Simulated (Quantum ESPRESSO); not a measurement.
# LiCl: deformation potentials from strained cells

Wanted: volume and shear deformation potentials of LiCl, with elastic constants from the same runs.

Main program and level: Quantum ESPRESSO 7.5; DFT LDA, scalar-relativistic, plane waves, PseudoDojo norm-conserving pseudopotentials.

The database entry behind the starting cell differs from later determinations by our own check (0.1 to 0.3 % short, probably kX units), so it need not match the best structure at ambient conditions.

## (1) Set-up

Symmetry: Fm-3m, No. 225, cubic system. Conventional cell: a = 5.130 Å, b = 5.130 Å, c = 5.130 Å, α = 90.00°, β = 90.00°, γ = 90.00°. Li has 6 Cl at 2.56 Å nearest. Cl has 6 Li at 2.56 Å nearest. Farther neighbours and most contacts between anions are not listed.

Structure file:

```cif
data_structure
_symmetry_space_group_name_H-M 'P 1'
_symmetry_Int_Tables_number 1
_cell_length_a 3.6271
_cell_length_b 3.6271
_cell_length_c 3.6271
_cell_angle_alpha 60.000
_cell_angle_beta 60.000
_cell_angle_gamma 60.000
_cell_volume 33.74
loop_
_atom_site_label
_atom_site_type_symbol
_atom_site_fract_x
_atom_site_fract_y
_atom_site_fract_z
_atom_site_occupancy
Li1 Li 0.00000 0.00000 0.00000 1
Cl2 Cl 0.50000 0.50000 0.50000 1
```

## (2) Ground state

The self-consistent density of the unstrained cell, on which its band runs build.

Input file scf.in:

```
 &control
    calculation='scf',
    prefix='x',
    outdir='./tmp',
    pseudo_dir='./pseudo',
    tprnfor=.true.,
    tstress=.true.,
 /
 &system
    ibrav=0,
    nat=2,
    ntyp=2,
    ecutwfc=74.0,
    occupations='fixed',
    nbnd=7,
 /
 &electrons
    conv_thr=1.0d-12,
    mixing_beta=0.7,
    electron_maxstep=100,
 /
ATOMIC_SPECIES
 Li      6.9400  Li.upf
 Cl     35.4500  Cl.upf
CELL_PARAMETERS angstrom
     0.000000000    2.564770000    2.564770000
     2.564770000    0.000000000    2.564770000
     2.564770000    2.564770000    0.000000000
ATOMIC_POSITIONS crystal
 Li     0.000000000   0.000000000   0.000000000
 Cl     0.500000000   0.500000000   0.500000000
K_POINTS automatic
 8 8 8 0 0 0
```

On the command line:

```console
$ OMP_NUM_THREADS=1 mpirun -n 4 pw.x -nk 4 -in scf.in > scf.out
```

Output:

```text
Program PWSCF v.7.5

     This program is part of the open-source Quantum ESPRESSO suite
     for quantum simulation of materials; please cite
         "P. Giannozzi et al., J. Phys.:Condens. Matter 21 395502 (2009);
         "P. Giannozzi et al., J. Phys.:Condens. Matter 29 465901 (2017);
         "P. Giannozzi et al., J. Chem. Phys. 152 154105 (2020);
     in publications or presentations arising from this work. More details at

     Message from routine setup:
[...]
Total force =     0.000000     Total SCF correction =     0.000000

     Computing stress (Cartesian axis) and pressure

          total   stress  (Ry/bohr**3)                   (kbar)     P=      -32.51
  -0.00022099   0.00000000  -0.00000000          -32.51        0.00       -0.00
   0.00000000  -0.00022099   0.00000000            0.00      -32.51        0.00
  -0.00000000  -0.00000000  -0.00022099           -0.00       -0.00      -32.51

     Writing all to output data dir ./tmp/x.save/ :
     XML data file, charge density, pseudopotentials, collected wavefunctions

   JOB DONE.
[key lines of the parts left out:]
!    total energy              =     -47.30669860 Ry
convergence has been achieved in   9 iterations
```

Elapsed: 4.4 s, on 4 MPI ranks of Intel Xeon Platinum 8259CL at 2.50GHz (Skylake/Cascade Lake), shared host; peak memory 0.08 GiB.

This step gave:

| Property | Result |
| --- | --- |
| free energy | -643.6404 eV |
| energy per atom | -321.8202 eV |
| volume per atom | 16.87 Å³ |
| pressure | -3.251 GPa |
| gap on the ground-state mesh | 5.989 eV |

At this level the gap is 5.99 eV on the k-mesh of the self-consistent run, which can miss the band edges.

## (3) Effective masses

The curvature is taken from levels at small steps around each extremum, in 13 directions and at two step lengths.

Input file bands.in:

```
 &control
  verbosity = 'high'
    calculation='bands',
    prefix='x',
    outdir='./tmp',
    pseudo_dir='./pseudo',
 /
 &system
  nbnd = 13
    ibrav=0,
    nat=2,
    ntyp=2,
    ecutwfc=74.0,
    occupations='fixed',
 /
 &electrons
  diago_full_acc = .true.
  diago_thr_init = 1.0d-9
    conv_thr=1.0d-12,
    mixing_beta=0.7,
    electron_maxstep=100,
 /
ATOMIC_SPECIES
 Li      6.9400  Li.upf
 Cl     35.4500  Cl.upf
CELL_PARAMETERS angstrom
     0.000000000    2.564770000    2.564770000
     2.564770000    0.000000000    2.564770000
     2.564770000    2.564770000    0.000000000
ATOMIC_POSITIONS crystal
 Li     0.000000000   0.000000000   0.000000000
 Cl     0.500000000   0.500000000   0.500000000
K_POINTS crystal
 159
   0.000000000  0.000000000  0.000000000 1
   0.000000000  0.003265567  0.003265567 1
   0.003265567  0.000000000  0.003265567 1
   0.003265567  0.003265567  0.000000000 1
   0.002309104  0.002309104  0.004618209 1
  -0.002309104  0.002309104  0.000000000 1
   0.002309104  0.004618209  0.002309104 1
  -0.002309104  0.000000000  0.002309104 1
      [... 151 more points cut here ...]
```

On the command line:

```console
$ OMP_NUM_THREADS=1 mpirun -n 4 pw.x -nk 4 -in bands.in > bands.out
```

Output:

```text
[banner, memory and clock lines left out]
Program PWSCF v.7.5

     Atomic positions and unit cell read from directory:
     ./tmp/x.save/

     Message from routine setup:
     using ibrav=0 with symmetry is DISCOURAGED, use correct ibrav instead

     G-vector sticks info

     bravais-lattice index     =            0
     lattice parameter (alat)  =       6.8543  a.u.
     unit-cell volume          =     227.7046 (a.u.)^3
     number of atoms/cell      =            2
     number of atomic types    =            2
     number of electrons       =        10.00
[...]
k =-0.0000 0.0046 0.0000 (  2441 PWs)   bands (ev):

   -40.9780 -11.8889   1.4558   1.4560   1.4560   7.4455  13.0375  13.0385
    13.0385  15.5243  15.5859  15.5859  15.6616

          k =-0.0000-0.0000 0.0046 (  2441 PWs)   bands (ev):

   -40.9780 -11.8889   1.4558   1.4560   1.4560   7.4455  13.0375  13.0385
    13.0385  15.5243  15.5859  15.5859  15.6616

     [... levels at further points cut ...]
          k = 0.0267-0.1350 0.0817 (  2462 PWs)   bands (ev):

   -40.9775 -11.8043   0.9308   1.3080   1.4300   7.9875  12.1863  12.8567
    13.0782  13.4082  14.9832  16.1407  17.3943

     XML data file, pseudopotentials, collected wavefunctions
```

It took 23 s on 4 MPI ranks; peak memory 0.09 GiB.

This step gave:

```
gap                             : 5.984 eV
least direct gap at the extrema : 5.989 eV
```

Principal masses from central differences at 0.008 and 0.03 1/Å; none where several bands meet, where no mass tensor could be fitted or where the gap at the point is too small for a parabola; 0.04 and 0.08 1/Å away from Γ, extrapolated to zero step, since the plane-wave count jumps with k. Band extrema:

```tsv
band	point	k1	k2	k3	valleys in the zone	degeneracy	E - E_VBM (eV)	direct gap there (eV)	m1 (m_e)	m2 (m_e)	m3 (m_e)	DOS mass of one valley (m_e)	conductivity mass (m_e)	non-parabolicity (1/eV)
conduction	Γ	0	0	0	1	1	5.984	5.989	0.457	0.457	0.457	0.457	0.457	-
conduction	L	0	0	0.5	4	1	6.391	6.655	0.336	0.336	1.3	0.527	0.446	-
valence	Γ-K 0.20	0	0.0766	-0.0766	12	1	0	6.481	0.579	2	14.7	2.57	1.31	-
```

The refined gap is 5.984 eV, 5 meV under the value on the ground-state mesh, which misses an extremum.

## (4) Ground state of the strained cell: uniform, +1 %

Uniform scaling of the cell gives the volume potentials and the stiffness against it.

The cell differs from the one that the last finished run ended in (a 3.627 → 3.663 Å, b 3.627 → 3.663 Å, c 3.627 → 3.663 Å).

Changes to scf.in since step 2:

```diff
@@ -17,3 +17,3 @@
  &electrons
-    conv_thr=1.0d-12,
+    conv_thr=1.0d-10,
     mixing_beta=0.7,
@@ -25,5 +25,5 @@
 CELL_PARAMETERS angstrom
-     0.000000000    2.564770000    2.564770000
-     2.564770000    0.000000000    2.564770000
-     2.564770000    2.564770000    0.000000000
+     0.000000000    2.590417700    2.590417700
+     2.590417700    0.000000000    2.590417700
+     2.590417700    2.590417700    0.000000000
 ATOMIC_POSITIONS crystal
@@ -32,2 +32,2 @@
 K_POINTS automatic
- 8 8 8 0 0 0
+ 6 6 6 0 0 0
```

On the command line:

```console
$ OMP_NUM_THREADS=1 mpirun -n 4 pw.x -nk 4 -in scf.in > scf.out
```

Output:

```text
[banner, memory and clock lines left out]
Program PWSCF v.7.5

     Message from routine setup:
     using ibrav=0 with symmetry is DISCOURAGED, use correct ibrav instead

     G-vector sticks info

     bravais-lattice index     =            0
     lattice parameter (alat)  =       6.9228  a.u.
     unit-cell volume          =     234.6043 (a.u.)^3
     number of atoms/cell      =            2
     number of atomic types    =            2
     number of electrons       =        10.00
[...]
atom    2 type  2   force =     0.00000000    0.00000000   -0.00000000

     Total force =     0.000000     Total SCF correction =     0.000000

     Computing stress (Cartesian axis) and pressure

          total   stress  (Ry/bohr**3)                   (kbar)     P=      -39.64
  -0.00026943   0.00000000   0.00000000          -39.64        0.00        0.00
   0.00000000  -0.00026943   0.00000000            0.00      -39.64        0.00
   0.00000000   0.00000000  -0.00026943            0.00        0.00      -39.64

     XML data file, charge density, pseudopotentials, collected wavefunctions
[key lines of the parts left out:]
!    total energy              =     -47.30499461 Ry
convergence has been achieved in   6 iterations
```

The job ended after 2.6 s (4 MPI ranks; peak memory 0.38 GiB).

A gap read on the k-mesh alone can miss the band edges.

## (5) Strained cell: uniform, +1 %

The levels at the band extrema in this cell.

Input file bands.in:

```
 &control
  verbosity = 'high'
    calculation='bands',
    prefix='x',
    outdir='./tmp',
    pseudo_dir='./pseudo',
 /
 &system
  nbnd = 11
    ibrav=0,
    nat=2,
    ntyp=2,
    ecutwfc=74.0,
    occupations='fixed',
 /
 &electrons
  diago_full_acc = .true.
  diago_thr_init = 1.0d-9
    conv_thr=1.0d-10,
    mixing_beta=0.7,
    electron_maxstep=100,
 /
ATOMIC_SPECIES
 Li      6.9400  Li.upf
 Cl     35.4500  Cl.upf
CELL_PARAMETERS angstrom
     0.000000000    2.590417700    2.590417700
     2.590417700    0.000000000    2.590417700
     2.590417700    2.590417700    0.000000000
ATOMIC_POSITIONS crystal
 Li     0.000000000   0.000000000   0.000000000
 Cl     0.500000000   0.500000000   0.500000000
K_POINTS crystal
 11
   0.000000000  0.000000000  0.000000000 1
   0.000000000  0.500000000  0.000000000 1
   0.500000000  0.000000000  0.000000000 1
   0.000000000  0.000000000  0.500000000 1
   0.500000000  0.500000000  0.500000000 1
   0.000000000 -0.076614393  0.076614393 1
  -0.076614393  0.000000000  0.076614393 1
  -0.076614393  0.076614393  0.000000000 1
  -0.076614393 -0.153228785 -0.076614393 1
  -0.076614393 -0.076614393 -0.153228785 1
  -0.153228785 -0.076614393 -0.076614393 1
```

On the command line:

```console
$ OMP_NUM_THREADS=1 mpirun -n 4 pw.x -nk 4 -in bands.in > bands.out
```

Output:

```text
[banner, memory and clock lines left out]
Program PWSCF v.7.5

     Atomic positions and unit cell read from directory:
     ./tmp/x.save/

     Message from routine setup:
     using ibrav=0 with symmetry is DISCOURAGED, use correct ibrav instead

     G-vector sticks info

     bravais-lattice index     =            0
     lattice parameter (alat)  =       6.9228  a.u.
     unit-cell volume          =     234.6043 (a.u.)^3
     number of atoms/cell      =            2
     number of atomic types    =            2
     number of electrons       =        10.00
[...]
13.5633  17.5693  17.6552

          k =-0.3536 0.3536 0.3536 (  2512 PWs)   bands (ev):

   -41.2772 -11.4937  -1.5705   0.9577   0.9577   7.5682  10.3396  10.3396
    13.5633  17.5693  17.6552

          k = 0.3536 0.3536-0.3536 (  2512 PWs)   bands (ev):

   -41.2772 -11.4937  -1.5705   0.9577   0.9577   7.5682  10.3396  10.3396
    13.5633  17.5693  17.6552

     [... levels at further points cut ...]
          k =-0.0000-0.1083-0.1083 (  2551 PWs)   bands (ev):

   -41.2796 -11.9656   0.7282   1.0584   1.2084   7.5182  11.9434  12.5715
    12.9913  13.0001  14.5753

     XML data file, pseudopotentials, collected wavefunctions
```

It took 2.4 s on 4 MPI ranks; peak memory 0.38 GiB.

From the highest filled level of the list; bands 1 to 5 are filled. Levels at the listed points:

```tsv
k1	k2	k3	band 3 (eV)	band 4 (eV)	band 5 (eV)	band 6 (eV)	band 7 (eV)	band 8 (eV)
0	0	0	-0.0042	-0.0042	-0.0042	5.817	11.55	11.55
0	0.5	0	-2.779	-0.2506	-0.2506	6.36	9.131	9.131
0.5	0	0	-2.779	-0.2506	-0.2506	6.36	9.131	9.131
0	0	0.5	-2.779	-0.2506	-0.2506	6.36	9.131	9.131
0.5	0.5	0.5	-2.779	-0.2506	-0.2506	6.36	9.131	9.131
0	-0.0766	0.0766	-0.4801	-0.1499	0	6.31	10.73	11.36
-0.0766	0	0.0766	-0.4801	-0.1499	0	6.31	10.73	11.36
-0.0766	0.0766	0	-0.4801	-0.1499	0	6.31	10.73	11.36
-0.0766	-0.1532	-0.0766	-0.4801	-0.1499	0	6.31	10.73	11.36
-0.0766	-0.0766	-0.1532	-0.4801	-0.1499	0	6.31	10.73	11.36
-0.1532	-0.0766	-0.0766	-0.4801	-0.1499	0	6.31	10.73	11.36
```

## (6) Ground state of the strained cell: uniform, -1 %

The same strain reversed: the difference of the two runs gives the linear term.

The cell differs from the one that the last finished run ended in (a 3.663 → 3.591 Å, b 3.663 → 3.591 Å, c 3.663 → 3.591 Å).

Changes to scf.in since step 4:

```diff
@@ -25,5 +25,5 @@
 CELL_PARAMETERS angstrom
-     0.000000000    2.590417700    2.590417700
-     2.590417700    0.000000000    2.590417700
-     2.590417700    2.590417700    0.000000000
+     0.000000000    2.539122300    2.539122300
+     2.539122300    0.000000000    2.539122300
+     2.539122300    2.539122300    0.000000000
 ATOMIC_POSITIONS crystal
```

On the command line:

```console
$ OMP_NUM_THREADS=1 mpirun -n 4 pw.x -nk 4 -in scf.in > scf.out
```

Output:

```text
[banner, memory and clock lines left out]
Program PWSCF v.7.5

     Message from routine setup:
     using ibrav=0 with symmetry is DISCOURAGED, use correct ibrav instead

     G-vector sticks info

     bravais-lattice index     =            0
     lattice parameter (alat)  =       6.7857  a.u.
     unit-cell volume          =     220.9416 (a.u.)^3
     number of atoms/cell      =            2
     number of atomic types    =            2
     number of electrons       =        10.00
[...]
atom    2 type  2   force =     0.00000000    0.00000000    0.00000000

     Total force =     0.000000     Total SCF correction =     0.000000

     Computing stress (Cartesian axis) and pressure

          total   stress  (Ry/bohr**3)                   (kbar)     P=      -24.04
  -0.00016343   0.00000000  -0.00000000          -24.04        0.00       -0.00
  -0.00000000  -0.00016343   0.00000000           -0.00      -24.04        0.00
   0.00000000  -0.00000000  -0.00016343            0.00       -0.00      -24.04

     XML data file, charge density, pseudopotentials, collected wavefunctions
[key lines of the parts left out:]
!    total energy              =     -47.30798449 Ry
convergence has been achieved in   6 iterations
```

It took 2.6 s on 4 MPI ranks; peak memory 0.38 GiB.

The run ends at a pressure of -2.40 GPa.

## (7) Strained cell: uniform, -1 %

Changes to bands.in since step 5:

```diff
@@ -26,5 +26,5 @@
 CELL_PARAMETERS angstrom
-     0.000000000    2.590417700    2.590417700
-     2.590417700    0.000000000    2.590417700
-     2.590417700    2.590417700    0.000000000
+     0.000000000    2.539122300    2.539122300
+     2.539122300    0.000000000    2.539122300
+     2.539122300    2.539122300    0.000000000
 ATOMIC_POSITIONS crystal
```

On the command line:

```console
$ OMP_NUM_THREADS=1 mpirun -n 4 pw.x -nk 4 -in bands.in > bands.out
```

Output:

```text
[banner, memory and clock lines left out]
Program PWSCF v.7.5

     Atomic positions and unit cell read from directory:
     ./tmp/x.save/

     Message from routine setup:
     using ibrav=0 with symmetry is DISCOURAGED, use correct ibrav instead

     G-vector sticks info

     bravais-lattice index     =            0
     lattice parameter (alat)  =       6.7857  a.u.
     unit-cell volume          =     220.9416 (a.u.)^3
     number of atoms/cell      =            2
     number of atomic types    =            2
     number of electrons       =        10.00
[...]
14.6955  18.3985  18.3985

          k =-0.3536 0.3536 0.3536 (  2362 PWs)   bands (ev):

   -40.6647 -11.1077  -1.2967   1.4490   1.4490   8.1477  10.8773  10.8773
    14.6955  18.3985  18.3985

          k = 0.3536 0.3536-0.3536 (  2362 PWs)   bands (ev):

   -40.6647 -11.1077  -1.2967   1.4490   1.4490   8.1477  10.8773  10.8773
    14.6955  18.3985  18.3985

     [... levels at further points cut ...]
          k =-0.0000-0.1083-0.1083 (  2363 PWs)   bands (ev):

   -40.6680 -11.6503   1.2085   1.5578   1.7261   8.3859  12.5150  13.2021
    13.5623  13.6604  15.2528

     XML data file, pseudopotentials, collected wavefunctions
```

Elapsed: 2.5 s, on 4 MPI ranks; peak memory 0.38 GiB.

From the highest filled level of the list; bands 1 to 5 are filled. Levels at the listed points:

```tsv
k1	k2	k3	band 3 (eV)	band 4 (eV)	band 5 (eV)	band 6 (eV)	band 7 (eV)	band 8 (eV)
0	0	0	-0.0051	-0.0051	-0.0051	6.161	11.6	11.6
0	0.5	0	-3.023	-0.2771	-0.2771	6.422	9.151	9.151
0.5	0	0	-3.023	-0.2771	-0.2771	6.422	9.151	9.151
0	0	0.5	-3.023	-0.2771	-0.2771	6.422	9.151	9.151
0.5	0.5	0.5	-3.023	-0.2771	-0.2771	6.422	9.151	9.151
0	-0.0766	0.0766	-0.5176	-0.1683	0	6.66	10.79	11.48
-0.0766	0	0.0766	-0.5176	-0.1683	0	6.66	10.79	11.48
-0.0766	0.0766	0	-0.5176	-0.1683	0	6.66	10.79	11.48
-0.0766	-0.1532	-0.0766	-0.5176	-0.1683	0	6.66	10.79	11.48
-0.0766	-0.0766	-0.1532	-0.5176	-0.1683	0	6.66	10.79	11.48
-0.1532	-0.0766	-0.0766	-0.5176	-0.1683	0	6.66	10.79	11.48
```

## (8) Ground state of the strained cell: along z, +1 %

A stretch along z lowers the symmetry: it can split degenerate edges and shift valleys on the z axis against those on x and y.

The cell differs from the one that the last finished run ended in (a 3.591 → 3.645 Å, b 3.591 → 3.645 Å, c 3.591 → 3.627 Å, γ 60.0 → 59.7°).

Changes to scf.in since step 6:

```diff
@@ -25,5 +25,5 @@
 CELL_PARAMETERS angstrom
-     0.000000000    2.539122300    2.539122300
-     2.539122300    0.000000000    2.539122300
-     2.539122300    2.539122300    0.000000000
+     0.000000000    2.564770000    2.590417700
+     2.564770000    0.000000000    2.590417700
+     2.564770000    2.564770000    0.000000000
 ATOMIC_POSITIONS crystal
```

On the command line:

```console
$ OMP_NUM_THREADS=1 mpirun -n 4 pw.x -nk 4 -in scf.in > scf.out
```

Output:

```text
[banner, memory and clock lines left out]
Program PWSCF v.7.5

     Message from routine setup:
     using ibrav=0 with symmetry is DISCOURAGED, use correct ibrav instead

     G-vector sticks info

     bravais-lattice index     =            0
     lattice parameter (alat)  =       6.8886  a.u.
     unit-cell volume          =     229.9817 (a.u.)^3
     number of atoms/cell      =            2
     number of atomic types    =            2
     number of electrons       =        10.00
[...]
atom    2 type  2   force =     0.00000000    0.00000000   -0.00000000

     Total force =     0.000000     Total SCF correction =     0.000000

     Computing stress (Cartesian axis) and pressure

          total   stress  (Ry/bohr**3)                   (kbar)     P=      -34.92
  -0.00023174  -0.00000000   0.00000000          -34.09       -0.00        0.00
   0.00000000  -0.00023174   0.00000000            0.00      -34.09        0.00
   0.00000000   0.00000000  -0.00024865            0.00        0.00      -36.58

     XML data file, charge density, pseudopotentials, collected wavefunctions
[key lines of the parts left out:]
!    total energy              =     -47.30615183 Ry
convergence has been achieved in   6 iterations
```

Elapsed: 3.6 s, on 4 MPI ranks; peak memory 0.38 GiB.

The run ends at a pressure of -3.49 GPa.

[end of part 1 of 2]

[Launcher and loader lines and one remark on files are left out of these logs.]

[Logs are printed without paths, hosts, clocks, repeated set-up lines and the standing remarks that a program may print on its own settings, such as how far it seeks lower states.]

[Hosts, paths, dates, database ids (printed as entryN), source tags and the programs' standing remarks are cut or masked in the printed files.]
